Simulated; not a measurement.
# Angle-resolved view of the (100) face of wurtzite AlN (16-atom slab), part 3 of 4

How far below the vacuum do the levels of the (100) face of wurtzite AlN (16-atom slab) lie, and where along the normal do they sit?

DFT, PBE, plane-wave PAW, default files, scalar-relativistic.

So far, work function, upper face (eV): step 3 (relaxing the atoms) 5.15.

**4. Layer-resolved bands, DOS and potential (continued)**

From the Fermi level. The planar mean, electrostatic potential by z:

z (Å), planar mean, electrostatic potential (eV) and a bar from the least value:
```
      0.0       5.17 ##############################
      0.5       5.17 ##############################
      1.0       5.17 ##############################
      1.5       5.17 ##############################
      2.0       5.17 ##############################
      2.5       5.17 ##############################
      3.0       5.17 ##############################
      3.5       5.17 ##############################
      4.0       5.17 ##############################
      4.5       5.17 ##############################
      5.0       5.16 ##############################
      5.5       5.14 ##############################
      6.0       5.05 ##############################
      6.5       4.70 #############################
      7.0       3.27 ##########################
      7.5      -2.21 ##############
      8.0      -5.57 #######
      8.5      -2.36 ##############
      9.0      -1.59 ###############
      9.5      -5.65 #######
     10.0      -8.22 #
     10.5      -7.86 ##
     11.0      -5.09 ########
     11.5      -0.80 #################
     12.0      -3.31 ############
     12.5      -7.69 ##
     13.0      -8.68 
     13.5      -6.99 ####
     14.0      -2.16 ##############
     14.5      -1.41 ################
     15.0      -6.09 ######
     15.5      -8.13 #
     16.0      -7.95 ##
     16.5      -4.56 #########
     17.0      -1.30 ################
     17.5      -3.21 ############
     18.0      -5.59 #######
     18.5      -0.57 ##################
     19.0       3.80 ###########################
     19.5       4.83 #############################
     20.0       5.09 ##############################
     20.5       5.15 ##############################
     21.0       5.17 ##############################
     21.5       5.17 ##############################
     22.0       5.17 ##############################
     22.5       5.17 ##############################
     23.0       5.17 ##############################
     23.5       5.17 ##############################
     24.0       5.17 ##############################
     24.5       5.17 ##############################
     25.0       5.17 ##############################
     25.5       5.17 ##############################
```

The intensity has structure finer than the step of the table below, so its rows give means over 1 eV, whole bins alone (the curve runs from -18.3 to 1.38 eV). Peaks (eV: height): N K -2.6: 100.0; N K, E along x -2.6: 96.2; N K, E along y -2.6: 120; N K, E along z -2.7: 84.1, -1.5: 81.2; Al K-beta -14.6: 95.9, -2.8: 99.9.

Shapes are the site's partial DOS without matrix elements, which overweights lines from ligand s bands. Intensity against emission energy less the core level's binding energy, zero at the Fermi level; means over each step; 7 of 9 lines; values in % of the unpolarised maximum:

```tsv
emission energy less the core level's binding energy (eV)	N K	N K, E along x	N K, E along y	N K, E along z	Al K-beta	Al K-beta, E along x	Al K-beta, E along y
-17	0.137	0.121	0.147	0.144	13.7	12.7	14.2
-16	0.311	0.272	0.340	0.321	44.5	42.7	45.6
-15	0.507	0.423	0.564	0.533	86.2	84.2	90.5
-14	0.593	0.326	0.674	0.778	78.7	64.7	90.0
-13	0.812	0.294	0.909	1.23	44.5	19.2	59.4
-12	0.384	0.267	0.412	0.473	13.7	6.65	18.1
-11	0.377	0.339	0.397	0.396	5.68	4.06	6.73
-10	0.541	0.505	0.568	0.548	4.31	3.70	4.75
-9	0.949	0.901	1.01	0.939	5.04	4.85	5.30
-8	3.28	3.23	3.65	2.95	11.8	11.9	12.4
-7	24.1	24.3	25.3	22.8	49.3	51.3	49.2
-6	43.8	38.5	47.4	45.4	77.2	82.2	77.3
-5	41.5	34.4	41.5	48.4	71.9	80.9	70.8
-4	57.9	58.6	55.0	60.2	85.5	97.8	74.7
-3	89.1	88.2	101	78.1	97.3	109	81.4
-2	76.3	74.4	81.5	73.2	71.4	86.7	58.2
-1	34.0	29.7	23.1	49.1	35.9	44.0	29.1
0	8.10	11.9	4.34	6.72	15.9	17.3	11.4
```

Shapes are the site's partial DOS without matrix elements, which overweights lines from ligand s bands. Emission peaks, by row:

```tsv
line	energy (eV)	height (%)
N K	-6.1	45.63
N K	-2.65	100
N K, E along x	-6.3	41.64
N K, E along x	-2.55	96.33
N K, E along y	-6.05	50.37
N K, E along y	-2.6	120.3
N K, E along z	-5.75	47
N K, E along z	-2.7	84.17
N K, E along z	-1.5	81.45
Al K-beta	-14.6	95.92
Al K-beta	-6.15	79.91
Al K-beta	-2.85	100
Al K-beta, E along x	-14.7	92.23
Al K-beta, E along x	-6.1	84.15
Al K-beta, E along x	-2.75	111.3
Al K-beta, E along y	-14.55	103.8
Al K-beta, E along y	-6.1	80.09
Al K-beta, E along y	-2.95	83.62
Al K-beta, E along z	-14.55	92.62
Al K-beta, E along z	-6.25	76.12
Al K-beta, E along z	-2.85	105.5
Al L2,3	-15.15	43.51
Al L2,3	-13.25	22.34
Al L2,3	-6.15	100
Al L2,3	-0.4	16.99
```

The broadened DOS, unweighted empty DOS by E, zero at the Fermi level; read off at these points:

E (eV), broadened DOS, unweighted empty DOS (states/eV/cell) and a bar:
```
    -0.93       0.00 
    -0.72       0.00 
    -0.62       0.01 
    -0.42       0.11 
    -0.23       0.68 ##
    -0.12       1.31 #####
    -0.03       2.12 ########
     0.07       2.92 ###########
     0.28       3.62 #############
     0.38       3.44 ############
     0.57       2.93 ###########
     0.78       2.70 ##########
     0.88       2.44 #########
     1.07       1.48 #####
     1.27       0.74 ###
     1.38       0.56 ##
     1.57       0.39 #
     1.77       0.39 #
     1.88       0.44 ##
     2.08       0.55 ##
     2.27       0.63 ##
     2.48       0.96 ###
     2.58       1.26 #####
     2.77       1.83 #######
     2.98       1.58 ######
     3.08       1.22 ####
     3.27       0.88 ###
     3.48       1.67 ######
     3.58       2.48 #########
     3.77       4.38 ################
     3.98       5.50 ####################
     4.08       5.60 ####################
     4.28       5.39 ###################
     4.47       5.65 ####################
     4.58       6.19 ######################
     4.78       7.66 ############################
     4.97       8.31 ##############################
     5.08       8.05 #############################
     5.28       6.92 #########################
```

Recipe: projected DOS times atomic cross section and asymmetry factor (unpolarised light, 60° from the beam), occupied states only, Fermi edge at 300 K, a Lorentzian width of 0.05 eV growing by 0.03 eV per eV of binding energy, and a resolution of 0.15 eV. Each atom is damped by exp[−depth/(λ cos θ)], θ = 45° from the normal, λ from the universal curve. Curves are cut 10 eV under the photon energy, above any shell that the free atom's threshold puts out of reach, or at the lower edge of the window: 11.2 eV at 21.2 eV, 18.4 eV at 100 eV, 18.4 eV at 1486.7 eV, 18.4 eV at 2150 eV and 18.4 eV at 9251.7 eV. Matrix elements of the solid and inelastic losses aren't modelled, nor non-dipole terms, which matter above 3 keV.

Share of each shell in the spectrum's area (%), by photon energy:

```tsv
shell	21.2 eV	100 eV	1486.7 eV	2150 eV	9251.7 eV
N 2s	0.0	29.6	68.8	69.5	66.2
N 2p	99.1	63.0	9.3	6.5	1.4
Al 3s	0.5	2.9	17.8	20.7	31.1
Al 3p	0.4	4.5	4.1	3.3	1.2
```

Regions along c: top from 15.7 to 22.0 Å, middle from 10.6 to 15.3 Å.

States with weight above 0.08 nearest the zero at X of the zone, within the window kept, -7.3 to 5.1 eV (levels that the program groups as degenerate share a row):

```tsv
E (eV)	weight, total	weight, top	weight, middle
-4.36	2.00	0.29	1.20
-4.17	2.00	0.63	0.43
-3.11	2.00	0.14	1.39
-2.95	2.00	0.42	1.06
-2.50	2.00	0.90	0.14
-2.37	2.00	0.72	0.43
-1.36	2.00	0.94	0.09
1.55	2.00	0.94	0.07
1.94	2.00	0.94	0.10
4.25	2.00	0.14	1.61
```

States with weight above 0.08 nearest the zero at Γ of the zone, within the window kept, -7.3 to 5.1 eV (levels that the program groups as degenerate share a row):

```tsv
E (eV)	weight, total	weight, top	weight, middle
-2.12	1.00	0.03	0.85
-1.87	1.00	0.21	0.52
-1.86	1.00	0.15	0.46
-1.85	1.00	0.15	0.54
-1.59	1.00	0.41	0.12
-1.52	1.00	0.31	0.30
-0.78	1.00	0.43	0.10
-0.50	1.00	0.41	0.13
0.16	1.00	0.49	0.01
0.16	1.00	0.49	0.01
```

States with weight above 0.08 nearest the zero at Y of the zone, within the window kept, -7.3 to 5.1 eV (levels that the program groups as degenerate share a row):

```tsv
E (eV)	weight, total	weight, top	weight, middle
-3.08	2.00	0.38	1.06
-2.98	2.00	0.51	0.83
-2.95	2.00	0.30	1.14
-2.60	2.00	0.36	1.07
-2.55	2.00	0.60	0.61
-2.18	2.00	0.15	1.25
-1.52	2.00	0.84	0.23
0.11	2.00	0.97	0.04
0.16	2.00	0.98	0.02
3.58	2.00	0.72	0.48
```

States with weight above 0.08 nearest the zero at S of the zone, within the window kept, -7.3 to 5.1 eV (levels that the program groups as degenerate share a row):

```tsv
E (eV)	weight, total	weight, top	weight, middle
-4.14	2.00	0.38	1.17
-4.00	2.00	0.47	0.94
-3.08	2.00	0.51	0.67
-2.97	2.00	0.28	1.44
-2.57	2.00	0.21	1.19
-2.44	2.00	0.77	0.36
-2.11	2.00	0.70	0.47
-1.32	2.00	0.96	0.05
0.82	2.00	0.94	0.06
2.60	2.00	0.96	0.06
```

The largest force component on a free atom is 0.041 eV/Å, a little over the usual target of 0.03 eV/Å. At the Fermi level the DOS is 3.17 states/eV a cell, and on the broadened curves N 2p holds 65 % of the total there.

Measured cost: 61 s on 4 threads of Intel Xeon at 2.50GHz (Skylake/Cascade Lake), shared host (SCF, states at listed k-points and DOS, PBE, AlN, 16 atoms, k-mesh 8×6×1, cutoff 420 eV).

(Part 3 of 4 ends here.)

[Logs are printed without paths, hosts, clocks, repeated set-up lines and the standing remarks that a program may print on its own settings, such as how far it seeks lower states.]

[Hosts, paths, dates, database ids (printed as entryN), source tags and the programs' standing remarks are cut or masked in the printed files.]

[Maps of the electrostatic potential energy from the program leave out the sawtooth potential of an applied field or a dipole correction, so their vacuum need not be flat; work functions include it.]
